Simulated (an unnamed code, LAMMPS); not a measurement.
# Mg2+ TFSI- in gamma-butyrolactone at 330 K (110 atoms): a short ab initio trajectory

Wanted: a short trajectory of Mg2+ TFSI- in gamma-butyrolactone at 330 K (110 atoms) with its pair distributions.

Main program and level: unnamed code; Kohn-Sham DFT, PBE+D4, PAW (set soft_2), plane waves.

## Step 1: The structure

The cell holds 110 atoms: 4 N, 8 S, 24 O, 24 C, 24 F, 24 H and 2 Mg. Its edges and angles: a = 11.410 Å, b = 11.410 Å, c = 11.410 Å, α = 90.0°, β = 90.0°, γ = 90.0°. 4 gamma-butyrolactone, 2 Mg2+, 4 TFSI- placed at random, at 1.69 g/cm³; overlaps pushed apart, then 10 ps at 550 K with divalent ions of Li, Roberts, Chakravorty and Merz (J. Chem. Theory Comput. 9, 2733 (2013)); MMFF94 bonds, angles, torsions, charges and radii (Halgren, J. Comput. Chem. 17, 490 (1996)) in harmonic and 12-6 forms; charges of ions scaled by 0.8. Snapshot after 30 ps at 330 K and fixed volume.

Before any run, some limits are plain. The network of contacts between molecules at the start is that of the classical potential that made the cell. The density was typed from a rule of thumb and may lie off the real one at this temperature. Only the Γ point is sampled, in a cell whose shortest periodic width is 11 Å.

## Step 2: Making the structure

A classical potential makes the cell.

This step: classical MD, divalent ions of Li, Roberts, Chakravorty and Merz (J. Chem. Theory Comput. 9, 2733 (2013)); MMFF94 bonds, angles, torsions, charges and radii (Halgren, J. Comput. Chem. 17, 490 (1996)) in harmonic and 12-6 forms; charges of ions scaled by 0.8 (LAMMPS 22 Jul 2025 - Update 4).

Input file in.lmp:

```
# Mg2+ TFSI- in gamma-butyrolactone
units real
atom_style full
boundary p p p
bond_style harmonic
angle_style harmonic
dihedral_style opls
improper_style harmonic
special_bonds lj 0 0 0.5 coul 0 0 0.75
read_data data.lmp
neigh_modify delay 0 every 1 check yes one 4000
comm_modify cutoff 12.0
timestep 0.5
thermo_style custom step time temp pe press density
thermo_modify norm yes
# push overlapping molecules apart
pair_style soft 2.6
pair_coeff * * 0.0
variable a equal ramp(1,60)
fix ad all adapt 1 pair soft a * * v_a
velocity all create 550 463149 mom yes dist gaussian
fix lim all nve/limit 0.03
fix lan all langevin 550 550 50 463150 zero yes
thermo 1000
run 3000 post no
unfix ad
pair_style lj/cut/coul/long 9.0
pair_modify mix arithmetic tail yes
pair_coeff 1 1 0.0721 3.5530   # N
pair_coeff 2 2 0.2681 3.4180   # S
pair_coeff 3 3 0.0763 3.0960   # O
pair_coeff 4 4 0.0678 3.3680   # C
pair_coeff 5 5 0.0801 2.5590   # F
pair_coeff 6 6 0.0763 2.9870   # O
# [... 22 lines left out ...]
compute msd all msd com yes
thermo 7500
fix md all nvt temp 330 330 100
run 30000 post no
print "== T330: mean square displacement over the hold $(c_msd[4]:%.2f) A^2"
unfix md
uncompute msd
write_dump all custom T330.dump id type xs ys zs modify sort id
```

Command:

```sh
$ lmp -in in.lmp -log none -nocite
```

Numbers of over 12 decimals in the logs are rounded to 6 here.

The log of the run:

```text
LAMMPS (22 Jul 2025 - Update 4)
Reading data file ...
  orthogonal box = (0 0 0) to (11.4098 11.4098 11.4098)
  110 atoms
  orthogonal box = (0 0 0) to (11.4098 11.4098 11.4098)
  104 bonds
  188 angles
  208 dihedrals
  4 impropers
WARNING: Bond/angle/dihedral extent > half of periodic box length
   Step          Time           Temp          PotEng         Press         Density
         0   0              550            0.7503447     -14633.526      1.6920014
      1000   500            536.44507      1.9840531      5542.8309      1.6920014
      2000   1000           535.27104      1.8478573      11041.801      1.6920014
      3000   1500           597.31671      2.0799093      21289.862      1.6920014
WARNING: Bond/angle/dihedral extent > half of periodic box length
PPPM initialization ...
  G vector (1/distance) = 0.31145811
  grid = 8 8 8
[... 31 lines left out ...]
WARNING: Bond/angle/dihedral extent > half of periodic box length
   Step          Time           Temp          PotEng         Press         Density
[... 4 lines left out ...]
WARNING: Bond/angle/dihedral extent > half of periodic box length
WARNING: Bond/angle/dihedral extent > half of periodic box length
   Step          Time           Temp          PotEng         Press         Density
[... 2 lines left out ...]
     30000   29000          347.21577     -2.2670175      8760.8563      1.6920014
     37500   36500          339.70825     -2.3326719     -9682.5729      1.6920014
     45000   44000          319.52105     -2.1982697     -2720.0249      1.6920014
     47000   46000          379.78115     -2.2764168     -3656.8269      1.6920014
WARNING: Bond/angle/dihedral extent > half of periodic box length
== T330: mean square displacement over the hold 3.02 A^2
```

The input also reads data.lmp (atoms, bonds and types; not printed here).

## Step 3: Single point at the start

A single point comes first, to see the forces before anything moves.

Input file input.yaml:

```yaml
crystal:
  lattice:
    - [11.4098, 0.0, 0.0]
    - [0.0, 11.4098, 0.0]
    - [0.0, 0.0, 11.4098]
  atoms:
    - { symbol: "N", position: [0.81428, 0.62365, 0.16737] }
    - { symbol: S, position: [0.93011, 0.67543, 0.12589] }
    - { symbol: O, position: [0.00261, 0.59778, 0.05476] }
    - { symbol: O, position: [0.00644, 0.7283, 0.21562] }
    - { symbol: C, position: [0.89593, 0.7939, 0.03127] }
    - { symbol: F, position: [0.87565, 0.89501, 0.08301] }
    - { symbol: F, position: [0.79238, 0.76739, 0.97034] }
    - { symbol: F, position: [0.97532, 0.80738, 0.9454] }
    - { symbol: S, position: [0.76225, 0.7018, 0.26803] }
    - { symbol: O, position: [0.70994, 0.80878, 0.22767] }
    - { symbol: O, position: [0.84279, 0.71992, 0.36558] }
    - { symbol: C, position: [0.63455, 0.60476, 0.31339] }
    - { symbol: F, position: [0.6712, 0.49539, 0.34277] }
    - { symbol: F, position: [0.54947, 0.60631, 0.22485] }
    - { symbol: F, position: [0.5811, 0.64387, 0.41101] }
    - { symbol: "N", position: [0.34924, 0.84826, 0.20154] }
    - { symbol: S, position: [0.285, 0.81938, 0.31872] }
    - { symbol: O, position: [0.3028, 0.70111, 0.36823] }
    - { symbol: O, position: [0.16423, 0.85505, 0.32224] }
    - { symbol: C, position: [0.36326, 0.92324, 0.41628] }
    - { symbol: F, position: [0.47192, 0.93854, 0.37522] }
    - { symbol: F, position: [0.37193, 0.88576, 0.52889] }
    - { symbol: F, position: [0.31382, 0.03595, 0.42085] }
    - { symbol: S, position: [0.28235, 0.79677, 0.09461] }
    - { symbol: O, position: [0.19266, 0.87322, 0.05103] }
    - { symbol: O, position: [0.24467, 0.67217, 0.09624] }
    - { symbol: C, position: [0.40135, 0.80507, 0.98728] }
    - { symbol: F, position: [0.43301, 0.69407, 0.94156] }
    - { symbol: F, position: [0.50754, 0.84271, 0.03304] }
    - { symbol: F, position: [0.38065, 0.8762, 0.89804] }
    - { symbol: "N", position: [0.83544, 0.41182, 0.9476] }
    - { symbol: S, position: [0.94729, 0.34039, 0.91083] }
    - { symbol: O, position: [0.0512, 0.3899, 0.96455] }
    - { symbol: O, position: [0.95925, 0.31551, 0.7874] }
    - { symbol: C, position: [0.926, 0.20027, 0.9765] }
    - { symbol: F, position: [0.02715, 0.13883, 0.96697] }
    - { symbol: F, position: [0.84415, 0.13124, 0.91168] }
    - { symbol: F, position: [0.89958, 0.20874, 0.09517] }
    - { symbol: S, position: [0.7161, 0.36922, 0.89179] }
    - { symbol: O, position: [0.66025, 0.26972, 0.94833] }
    - { symbol: O, position: [0.70884, 0.37232, 0.76195] }
    - { symbol: C, position: [0.63414, 0.49758, 0.91907] }
    - { symbol: F, position: [0.68571, 0.59827, 0.87638] }
    - { symbol: F, position: [0.61153, 0.51048, 0.03734] }
    - { symbol: F, position: [0.52406, 0.49254, 0.87413] }
    - { symbol: "N", position: [0.10472, 0.5435, 0.64581] }
    - { symbol: S, position: [0.10161, 0.65003, 0.73493] }
    - { symbol: O, position: [0.12762, 0.61749, 0.85685] }
    - { symbol: O, position: [0.00487, 0.73527, 0.72617] }
    - { symbol: C, position: [0.2301, 0.72456, 0.67435] }
    - { symbol: F, position: [0.26317, 0.81677, 0.73936] }
    - { symbol: F, position: [0.21665, 0.77412, 0.5689] }
    - { symbol: F, position: [0.31552, 0.64436, 0.65939] }
    - { symbol: S, position: [0.02087, 0.56588, 0.53996] }
    - { symbol: O, position: [0.02137, 0.46732, 0.46159] }
    - { symbol: O, position: [0.04006, 0.68084, 0.48618] }
    - { symbol: C, position: [0.87161, 0.56591, 0.60503] }
    - { symbol: F, position: [0.82106, 0.66988, 0.60412] }
    - { symbol: F, position: [0.87036, 0.53372, 0.72384] }
    - { symbol: F, position: [0.79724, 0.48584, 0.5489] }
    - { symbol: O, position: [0.17957, 0.43953, 0.17012] }
    - { symbol: C, position: [0.2423, 0.4079, 0.25118] }
    - { symbol: C, position: [0.22106, 0.29971, 0.32056] }
    - { symbol: C, position: [0.33059, 0.28834, 0.38662] }
    - { symbol: C, position: [0.36722, 0.41763, 0.40103] }
    - { symbol: O, position: [0.33378, 0.4666, 0.29369] }
    - { symbol: H, position: [0.19931, 0.22073, 0.26804] }
    - { symbol: H, position: [0.14907, 0.30507, 0.3924] }
    - { symbol: H, position: [0.38645, 0.2447, 0.32204] }
    - { symbol: H, position: [0.32276, 0.23198, 0.46656] }
    - { symbol: H, position: [0.32275, 0.44965, 0.47629] }
    - { symbol: H, position: [0.46726, 0.41521, 0.40195] }
    - { symbol: O, position: [0.95628, 0.90099, 0.52078] }
    - { symbol: C, position: [0.87527, 0.92218, 0.58545] }
    - { symbol: C, position: [0.88022, 0.97727, 0.70072] }
    - { symbol: C, position: [0.76745, 0.93605, 0.74521] }
    - { symbol: C, position: [0.68704, 0.95856, 0.63995] }
    - { symbol: O, position: [0.76437, 0.91634, 0.54721] }
    [... 26 atom lines left out ...]
    - { symbol: H, position: [0.71598, 0.21091, 0.40191] }
    - { symbol: H, position: [0.73367, 0.26191, 0.24642] }
    - { symbol: H, position: [0.91907, 0.31548, 0.30109] }
    - { symbol: H, position: [0.89919, 0.26817, 0.44259] }
    - { symbol: Mg, position: [0.15612, 0.53788, 0.02501] }
    - { symbol: Mg, position: [0.001, 0.8125, 0.36965] }
kpoints:
  mp_grid: { grid: [1, 1, 1] }
hamiltonian:
  xc: pbe
  dispersion: d4
scf:
  occupations: { method: fixed }
output:
  forces: true
```

Command:

```sh
$ dft run input.yaml --threads 4 --pin off --max-ram 8192MiB --backend cpu --events-out ev --progress --plain --runs-dir out
```

The log of the run:

```text
Engine: dft, aarch64-unknown-linux-gnu
Pseudopotentials: kind: paw
Pseudopotential: N, paw, valence charge 5, recommended cutoff 420 eV (normal), N.paw
Pseudopotential: S, paw, valence charge 6, recommended cutoff 420 eV (normal), S.paw
Pseudopotential: O, paw, valence charge 6, recommended cutoff 420 eV (normal), O.paw
Pseudopotential: C, paw, valence charge 4, recommended cutoff 420 eV (normal), C.paw
Pseudopotential: F, paw, valence charge 7, recommended cutoff 420 eV (normal), F.paw
Pseudopotential: H, paw, valence charge 1, recommended cutoff 420 eV (normal), H.paw
Pseudopotential: Mg, paw, valence charge 10, recommended cutoff 420 eV (normal), Mg.paw
[... 5 lines on functional and potentials left out ...]
Crystal: 110 atoms, lattice volume = 1485.368 Å³
Basis set: ecut = 420 eV, 28991 PW (Γ), exchange–correlation on 160×160×160 points (8 copies of the dense FFT grid, shifted against one another)
Bands: 370, of which v1, the nominal top of the filled ones, is band 260 counted from 1 (259 counted from 0)
Symmetry: 1 space group operations
Space group: P1 (ITA 1), of the structure as read, at distance tolerance 1.1e-4 Å
k-points: 1
[... 15 lines on functional and potentials left out ...]
Initial density: superposition of atomic densities (neutral atoms: chi_scale 0, normalization atom), corrected by the library's trained network
Initial wavefunctions: pseudopotential atomic-orbital guess
Functional: x = pbe(κ = 0.804, μ = 0.219515), c = pbe(β = 0.066725)
SCF iter   1: F=—  HF=-51997.274972 eV  |F-HF|=—  |Δ(HF+E_count)|=         —  Δρ=6.79e-3  dr2=7.56e-1  ethr=1.77e-3  ⟨swp⟩=4.0  Hψ=1237  notcnv=0  defer=106
preconditioner: auto → Resta (q_TF=auto, 2.290 Å⁻¹)  ε∞=2.6  [insulator: Δε(μ)=4.276 eV  Ē_g=16.780 eV  n_scr=304 (ndim 8)  ℏωp=21.3 eV  f_vac=0.328  ε∞_Penn≈2.6]
SCF iter   2: F=—  HF=-51997.053258 eV  |F-HF|=—  |Δ(HF+E_count)|=   2.22e-1  Δρ=3.39e-3  dr2=1.56e-1  ethr=1.45e-4  ⟨swp⟩=2.0  Hψ=600  notcnv=0  defer=107
SCF iter   3: F=—  HF=-51997.043337 eV  |F-HF|=—  |Δ(HF+E_count)|=   9.92e-3  Δρ=1.51e-3  dr2=4.75e-2  ethr=3.01e-5  ⟨swp⟩=2.0  Hψ=496  notcnv=0  defer=77
automatic band count: iteration 3 solves 339 bands in place of 370: the levels show a gap, and the empty bands left out lie too high to hold charge; the band table lists the bands solved (type scf.n_extra_bands for more)
SCF iter   4: F=—  HF=-51997.035175 eV  |F-HF|=—  |Δ(HF+E_count)|=   8.16e-3  Δρ=6.43e-4  dr2=7.66e-3  ethr=9.14e-6  ⟨swp⟩=3.0  Hψ=520  notcnv=0  defer=77
SCF iter   5: F=—  HF=-51997.033547 eV  |F-HF|=—  |Δ(HF+E_count)|=   1.63e-3  Δρ=3.57e-4  dr2=2.00e-3  ethr=1.47e-6  ⟨swp⟩=3.0  Hψ=602  notcnv=0  defer=77
SCF iter   6: F=—  HF=-51997.033051 eV  |F-HF|=—  |Δ(HF+E_count)|=   4.96e-4  Δρ=1.06e-4  dr2=2.08e-4  ethr=3.85e-7  ⟨swp⟩=3.0  Hψ=489  notcnv=0  defer=76
SCF iter   7: F=—  HF=-51997.033004 eV  |F-HF|=—  |Δ(HF+E_count)|=   4.71e-5  Δρ=5.49e-5  dr2=4.36e-5  ethr=4.00e-8  ⟨swp⟩=2.0  Hψ=489  notcnv=0  defer=74
SCF iter   8: F=—  HF=-51997.033144 eV  |F-HF|=—  |Δ(HF+E_count)|=   1.40e-4  Δρ=1.99e-5  dr2=5.96e-6  ethr=8.39e-9  ⟨swp⟩=2.0  Hψ=491  notcnv=0  defer=73
SCF iter   9: F=—  HF=-51997.033144 eV  |F-HF|=—  |Δ(HF+E_count)|=   1.62e-7  Δρ=7.66e-6  dr2=9.35e-7  ethr=1.15e-9  ⟨swp⟩=2.0  Hψ=490  notcnv=0  defer=73
SCF iter  10: F=—  HF=-51997.033144 eV  |F-HF|=—  |Δ(HF+E_count)|=   4.24e-8  Δρ=3.92e-6  dr2=2.17e-7  ethr=1.80e-10  ⟨swp⟩=2.0  Hψ=516  notcnv=0  defer=73
SCF iter  11: F=-51997.033144 eV  HF=-51997.033144 eV  |F-HF|=9.30e-9  |Δ(HF+E_count)|=   3.86e-8  Δρ=1.01e-6  dr2=2.00e-8  ethr=1.92e-11  ⟨swp⟩=4.0  Hψ=1042  notcnv=0
SCF 1 converged in 11 iterations: F = -51997.033144 eV  dr2 = 2.00e-8
  greatest PAW one-centre occupation: 1.000 electrons in one spin orbital (limit 2), on the Mg atom at site 109 (counted from 0), in its partial waves of l = 0
SCF converged after 11 iterations
Free energy (F): -51997.033144 eV
Harris-Foulkes:  -51997.033144 eV  (|F-HF|=9.30e-9)
Internal energy: -51997.033144 eV  (E = F + TS)
E sigma→0 (E₀):  -51997.033144 eV
Fermi energy:    0.167979 eV
--- Per-component energies (eV) ---
  E_band       = -5301.328531
  E_kinetic    = 13290.219217
  E_local      = -64429.187942  (includes V_loc(G=0)·N_el)
  E_nonlocal   = 4182.291323
  E_hartree    = 25969.227432
  E_xc         = -6114.186147
  E_vxc        = -7481.689004  (∫ρ·V_xc dr)
  E_paw        = -16904.666986  (= ΣΔE_a)
  E_vpaw       = -2801.499192  (= ΣTr[D̂ρ^β])
  E_aug_tail   = 0.076003  (compensation charges beyond the density's cutoff)
  E_ewald      = -7982.831990
  E_disp       = -7.974052  (pairwise vdW)
  E_smearing   = -0.000000  (= −TS)
  E_closure    = -0.000000  (closes the sum)
  Σ components = -51997.033144   (vs F -51997.033144, Δ=0.00e0)
--- Forces (eV/Å), atoms counted from 1 ---
  atom   1  N     -0.22111740    -1.37846469    -0.34192660
  atom   2  S      4.07377482    -0.67819466     0.44760802
  atom   3  O     -2.13793458     0.16613201     0.19004925
  atom   4  O     -0.40844697     0.00804128    -0.52633792
  atom   5  C     -2.06338406     1.32274053    -3.81928806
  atom   6  F      0.51510060     0.35592081     0.49518626
  atom   7  F      0.80645008    -0.09192786     0.91560144
  atom   8  F      0.32449737     0.06864288     0.85504429
  atom   9  S     -1.79729167     1.46834200     1.42510359
  atom  10  O     -0.74314656     0.16540595    -0.32918361
  atom  11  O     -0.72630536    -0.98501926     0.66065138
  atom  12  C     -1.46581010    -0.52963683     0.28918165
  atom  13  F     -0.17085001     0.35768162    -1.16297845
  atom  14  F      1.83677981    -0.31254803     1.47720358
[...]
atom 109  Mg     0.20838337    -0.34695477    -0.28560192
  atom 110  Mg    -0.23729672    -0.22495639     0.67814368
  max |Σ_I F_I| component: 5.91e-5 eV/Å
```

Elapsed: 12 s, on 4 threads of Arm Neoverse V2, shared host; peak memory 1.7 GiB.

Read from the output:

* free energy: -51997.0331 eV
* free energy per atom: -472.7003 eV/atom
* SCF cycles: 11
* r.m.s. force component: 1.12 eV/Å
* longest force: 4.775 eV/Å
* Fermi energy: 0.168 eV

The r.m.s. force component of 1.1 eV/Å sets the starting point.

Neighbours are counted within 1.85 Å (C-C), 1.62 Å (C-F), 1.34 Å (C-H), 1.73 Å (C-O), 2.21 Å (C-S), 1.88 Å (O-S), 2.58 Å (O-Mg), 1.98 Å (S-N).

Length of the force by element and coordination:

```tsv
element	coordination	atoms	mean length of the force (eV/Å)	spread	least	most
C	all	24	2.59	1.10	0.682	4.78
C	3	4	1.46	0.516	0.682	2.13
C	4	20	2.82	1.04	1.30	4.78
F	all	24	1.35	0.604	0.291	2.62
H	all	24	0.920	0.443	0.242	1.86
Mg	all	2	0.624	0.129	0.495	0.753
N	all	4	1.03	0.266	0.708	1.44
O	all	24	1.40	0.729	0.482	3.19
O	1	8	1.09	0.599	0.482	2.13
O	2	16	1.55	0.740	0.654	3.19
S	all	8	3.08	0.880	1.71	4.33
```

(Part 1 of 3 ends here.)

[Logs are printed without paths, hosts, clocks, repeated set-up lines and the standing remarks that a program may print on its own settings, such as how far it seeks lower states.]

[Hosts, paths, dates, database ids (printed as entryN), source tags and the programs' standing remarks are cut or masked in the printed files.]

[The MMFF94 radii named for the starting cell were scaled by 0.96; in molecules described by MMFF94, hydrogen bound to N, O or S took a small fixed 12-6 site in their place.]
